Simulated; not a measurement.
# SiC (F-43m): V_Si, q = −1, part 2 of 2

Wanted: the geometry of V_Si at charge −1 in SiC (F-43m), and the states that it brings. We take a cell of 64 host atoms with 1 Si taken out.

Plane-wave PAW DFT, r2SCAN; relaxation and single points of a defect supercell at fixed charge in a uniform background.

So far: Starting point; Geometry, r2SCAN.

## Step 3: Single point

Level of this step: plane-wave PAW DFT, r2SCAN; single point of a charged defect supercell on the structure relaxed with r2SCAN; PAW set soft_1.

The relaxed structure is kept and the sampling changed to a 2×2×2 shifted mesh. This run also reports how far each state near the gap is spread, and the spin density at the nuclei.

The sampling is now a 2×2×2 shifted mesh.

File qm1_M3.point/input.yaml:

```yaml
crystal:
  checkpoint: "../qm1_M3.relax.run"
  host: checkpoint
total_charge: -1
basis:
  ecutwfc: 500
  xc_grid: 2
hamiltonian:
  xc: r2scan
  pseudopotentials: { kind: paw, paw: { folder: soft_1 } }
kpoints:
  mp_grid: { grid: [2, 2, 2], shift: [0.5, 0.5, 0.5] }
magnetization:
  spin_polarized: true
  initial_magnetization: 3
  spin_locking: { lock_magnetization: hard }
scf:
  occupations: { method: fermi_dirac, width: 0.01 }
  max_iter: 100
output:
  forces: true
  eigenvalues: true
  charged_corrections:
    epsilon: 7.06
    static_epsilon: 10.43
    defect_position: [0.5, 0.5, 0.5]
  eigenstates: { localisation: true }
  populations: true
  efg: {}
checkpoint:
  read: "../qm1_M3.relax.run"
  write: "../qm1_M3.point.run"
  compress: false
  write_wavefunctions: false
  write_every: 100000
```

The run is started by

```bash
> dft run input.yaml --threads 8 --pin off --max-ram 15073MiB --backend cpu --events-out ev --progress --plain --runs-dir out
```

Numbers of over 12 decimals in the logs are rounded to 6 here.

Output:

```text
[...]
crystal.checkpoint: the structure is that of <dir>, a `relax` run, at its step 5: its result, under r2scan at a charge of -1 e; 63 atoms read, 0 with a starting moment; crystal.structure_sha256 for this input is
[...]
Crystal: 63 atoms, lattice volume = 661.501 Å³
Basis set: ecut = 500 eV, 16831 PW (Γ), exchange–correlation on 128×128×128 points (8 copies of the dense FFT grid, shifted against one another)
Bands: 191, of which v1, the nominal top of the filled ones, is band 127 counted from 1 (126 counted from 0)
Symmetry: 1 space group operations
[...]
k-points: 4 of 8 (time reversal used)
[...]
Stability of the state it starts from, as read at its close in the collinear treatment: not read, because the mixer in use, unlike msr1, does not test its closes by its own steps (another_mixer); its run was given moments
Starting moments: Σ|m| = 3 μB on 63 of 63 sites; this step starts from the density that it was given
[...]
SCF iter  10: F=-27866.079231 eV  HF=-27866.079231 eV  |F-HF|=1.93e-8  |Δ(HF+E_count)|=   9.89e-8  Δρ=1.35e-6 (↑1.23e-6 ↓1.35e-6)  dr2=3.68e-8  dr2_τ=2.74e-10  dr2_m=1.83e-9  M=3.000 μB ∫|m|=3.362 μB  ethr=3.95e-11  ⟨swp⟩=13.4  Hψ=5362  notcnv=0
SCF 1 converged in 10 iterations: F = -27866.079231 eV  dr2 = 3.68e-8
[...]
this state was not tested for a lower state beside it, because the mixer in use, unlike msr1, does not test its closes by its own steps (another_mixer; see scf.mixing.algorithm and scf.lower_state_search)
SCF converged after 10 iterations
Magnetization: 3.0000 μB (128.0000 up, 125.0000 down)
Absolute magnetization: 3.3696 μB (∫|ρ↑−ρ↓|, with the PAW one-centre terms)
[...]
Per-site moments (μB) at R_I (Å): [(-1.92782047023305e-5, 0.777392), (-0.00075676, 0.776177), (-0.000756598, 0.776215), [... 60 left out ...]
Free energy (F): -27866.079231 eV
[...]
Internal energy: -27866.079231 eV  (E = F + TS)
E sigma→0 (E₀):  -27866.079231 eV
Fermi energy:    9.976990 (↑ 10.575155, ↓ 9.902570) eV
[...]
--- Forces (eV/Å), atoms counted from 1 ---
  atom   1  Si    -0.04514867    -0.03738495     0.03776793
  atom   2  Si    -0.02284192    -0.02323947     0.02086632
  [... 5 atoms left out ...]
  atom   8  C      0.07480836     0.08222340    -0.07962258
  [... 18 atoms left out ...]
  atom  27  Si    -0.10681724     0.02536548     0.04931306
  atom  28  Si    -0.10601804    -0.04493358    -0.02516172
  [... 2 atoms left out ...]
  atom  31  C      0.05500638     0.06319702    -0.05968759
  [... 12 atoms left out ...]
  atom  44  Si     0.03002463    -0.03964362     0.10714954
  [... 1 atom left out ...]
  atom  46  C      0.05072260     0.06327059    -0.05314050
  [... 3 atoms left out ...]
  atom  50  Si    -0.04144522    -0.10157895    -0.02492445
  atom  51  Si     0.01459674    -0.09963691     0.03152751
  [... 1 atom left out ...]
  atom  53  C      0.06010194     0.05574813    -0.05578539
  [... 5 atoms left out ...]
  atom  59  Si    -0.06811373     0.08463137     0.06338760
  [... 4 atoms left out ...]
  max |Σ_I F_I| component: 7.13e-3 eV/Å
--- PAW observables at the nuclei: V_zz in 10²¹ V/m², potentials from the cell's mean, atoms counted from 1 ---
  [... 14 lines on atoms farther from the defect left out ...]
  atom   8  C  V_zz =    +2.471925   η = 0.0009   by run symmetry: allowed
            electrostatic potential = -418.345389 V   contact ρ = 866.689656 e/Å³   contact ρ_s (e/Å³): all electrons +0.930419, valence +1.374437
  [... 36 lines on atoms farther from the defect left out ...]
  atom  27  Si V_zz =    -1.799070   η = 0.3288   by run symmetry: allowed
[...]
atom  28  Si V_zz =    -1.797597   η = 0.3338   by run symmetry: allowed
[...]
atom  31  C  V_zz =    +2.335521   η = 0.0040   by run symmetry: allowed
[...]
atom  44  Si V_zz =    -1.802740   η = 0.3393   by run symmetry: allowed
[...]
atom  46  C  V_zz =    +2.341066   η = 0.0046   by run symmetry: allowed
[...]
atom  50  Si V_zz =    -1.794227   η = 0.3323   by run symmetry: allowed
[...]
atom  51  Si V_zz =    -1.781859   η = 0.3396   by run symmetry: allowed
[...]
atom  53  C  V_zz =    +2.343041   η = 0.0042   by run symmetry: allowed
[...]
atom  59  Si V_zz =    -1.638972   η = 0.2948   by run symmetry: allowed
[...]
--- Charged-cell corrections in eV (Makov–Payne, q = -1.000 e, ε = 7.060 of the electrons, 10.430 with the ions) ---
[...]
E_corr1          = +0.332082  (monopole, q²α_M/2εL)
  F Makov-Payne    = n/a  (the rows are of the electrons' constant alone; dft place-levels tells what screens the charge)
[...]
--- Band table (eV; the first three rows and the last of 8) ---
[...]
[... further k-points left out ...]
--- Löwdin populations: 63 sites ---
  site symbol       q [e]    m [muB]
     0     Si      2.9602    -0.0001
     1     Si      2.9579    -0.0031
  [... 5 atoms left out ...]
     7      C      4.8189     0.6934
  [... 18 atoms left out ...]
    26     Si      2.9528    -0.0206
    27     Si      2.9526    -0.0206
  [... 2 atoms left out ...]
    30      C      4.8330     0.6538
  [... 12 atoms left out ...]
    43     Si      2.9527    -0.0207
  [... 1 atom left out ...]
    45      C      4.8325     0.6550
  [... 3 atoms left out ...]
    49     Si      2.9528    -0.0207
    50     Si      2.9527    -0.0207
  [... 1 atom left out ...]
    52      C      4.8322     0.6558
  [... 5 atoms left out ...]
    58     Si      2.9517    -0.0204
  [... 4 atoms left out ...]
  spilling = 0.010504 (of n_electrons = 253.000000)
```

Wall time 2 min (8 threads of Arm Neoverse N1, shared host); peak memory 5.7 GiB; 15 min of CPU time.

Reading the cycles: dr2 is the Hartree energy of the density residual (eV), the measure of convergence; HF is the Harris–Foulkes estimate of the energy, which meets the free energy F at convergence.

Under r2SCAN at a 2×2×2 shifted mesh the largest force component on this structure is 0.15 eV/Å, so it isn't at rest in these settings.

From eigenstates.tsv, first k-point; energies on the run's zero. The participation number counts the atoms that a state is spread over, of 63; bands count from 0.

```tsv
spin	band	energy (eV)	occupation	participation	largest share on	share
down	119	8.298	1.00	40.0	C22	0.06
down	120	8.298	1.00	40.0	C13	0.06
down	121	8.411	1.00	43.2	C45	0.04
down	122	8.735	1.00	43.7	C6	0.04
down	123	8.735	1.00	43.7	C5	0.04
down	124	9.191	1.00	11.3	C31	0.16
down	125	10.682	0.00	4.1	C8	0.48
down	126	11.003	0.00	5.7	C31	0.37
down	127	11.006	0.00	5.7	C53	0.35
down	128	11.827	0.00	59.0	Si3	0.02
down	129	11.828	0.00	59.0	Si2	0.03
up	122	8.363	1.00	43.2	C45	0.04
up	123	8.643	1.00	41.3	C61	0.05
up	124	8.643	1.00	41.3	C60	0.05
up	125	8.886	1.00	3.5	C8	0.52
up	126	9.352	1.00	7.5	C31	0.32
up	127	9.352	1.00	7.5	C53	0.28
up	128	11.795	0.00	58.7	Si3	0.02
up	129	11.796	0.00	58.7	Si2	0.03
up	130	11.820	0.00	58.9	Si1	0.03
up	131	13.183	0.00	57.0	Si4	0.03
up	132	13.191	0.00	56.0	Si41	0.03
```

Under r2SCAN at the first k-point of a 2×2×2 shifted mesh, the highest filled state is spin up, spread over 7 of 63 atoms, and the lowest empty one, 1.33 eV above it, is spin down, spread over 4 of 63 atoms.

Valence electrons by atom (Löwdin), nearest atoms first, with the excess over far atoms of the same element, which can also hold differences between inequivalent host sites (the log counts sites from 0):

```tsv
atom	distance from the centre (Å)	electrons	excess
C53	2.04	4.832	-0.145
C31	2.04	4.833	-0.144
C46	2.04	4.833	-0.145
C8	2.07	4.819	-0.158
Si50	3.06	2.953	-0.007
Si28	3.06	2.953	-0.007
Si51	3.06	2.953	-0.007
Si27	3.07	2.953	-0.007
```

The largest moments in the atoms' spheres: C8 0.37, C53 0.35, C46 0.35, C31 0.35, C7 0.03, C6 0.03 μB.

Isotropic hyperfine couplings from the contact spin densities (Fermi contact term with core polarisation, no dipolar part), the largest:

```tsv
atom	isotope	distance from the centre (Å)	contact spin density (e/Å³)	A (MHz)
C31	13C	2.04	1.01	55.8
C46	13C	2.04	1.00	55.7
C53	13C	2.04	1.00	55.7
C8	13C	2.07	0.930	51.7
Si34	29Si	3.07	-0.210	9.2
Si12	29Si	3.08	-0.210	9.2
Si19	29Si	3.07	-0.210	9.2
Si50	29Si	3.06	-0.196	8.6
Si51	29Si	3.06	-0.196	8.6
Si44	29Si	3.07	-0.196	8.6
```

From the caveats of place-levels on the r2SCAN run of this state at a 2×2×2 shifted mesh, each cut to its opening words:

- charge −1 (3 μB): it parts from the run at its places by a charge that spreads by about 2.6 Å along one vector (1.5 Å or more is wide), by its potential at epsilon 7.06, taken [...]
- charge −1 (3 μB): flagged: stability check not made

## Step 4: Outcome

```json
{
 "charge": "−1",
 "total moment": "3.00 μB, locked in the input",
 "energy gained in the first finished relaxation of this state as set up": "2.67 eV, from the randomly displaced start",
 "largest displacement from the ideal sites": "0.18 Å",
 "atoms nearest to the centre": "C 2.04, C 2.04, C 2.04, C 2.07, Si 3.06, Si 3.06, Si 3.06, Si 3.07, Si 3.07, Si 3.07, Si 3.07, Si 3.07, Si 3.07, Si 3.07 Å",
 "correction by place-levels, image charge and alignment (r2SCAN)": "0.54 eV",
 "highest filled state at the first k-point": "spin up, spread over 7 of 63 atoms",
 "lowest empty state at the first k-point": "1.33 eV above it, spin down, spread over 4 of 63 atoms"
}
```

**Reading.** At charge −1 the cell relaxes by 2.67 eV from its start (a figure that depends in part on that start) in its first finished relaxation; after the last one (r2SCAN) atoms stand up to 0.18 Å from the ideal sites; at the first k-point the highest filled state is spread over 7 of 63 atoms and the lowest empty one lies 1.33 eV above it. place-levels (r2SCAN) holds charge −1 at 3 μB (lowest) and 1 μB (0.18 eV over the lowest), and puts (0/−1) at 0.90 eV and (−1/−2) at 1.88 eV (with band filling) above the valence top, with a gap of 1.69 eV. The energy fell by 2.675 eV from the randomly displaced start; against the sites as typed, C8 ends farthest off, by 0.18 Å, once the mean shift is taken out. Against a neutral run at the same places, place-levels reads the difference in charge as wide (2.62 Å where it is widest against the cell, wide from 1.51 Å); the carrier so read can be that of either run. Limits: the images are only 8.7 Å apart; r2SCAN makes the gap too small and tends to spread out bound carriers; force components of up to 0.15 eV/Å remain in a run at the final settings.

[Logs are printed without paths, hosts, clocks, repeated set-up lines and the standing remarks that a program may print on its own settings, such as how far it seeks lower states.]

[Hosts, paths, dates, database ids (printed as entryN), source tags and the programs' standing remarks are cut or masked in the printed files.]

[A defect's name tells the site on which it was built; relaxed atoms can leave that site.]

[For some hosts the program warned that the k-mesh of the response run may be too coarse for force constants and the static dielectric constant; such warnings are not shown here.]
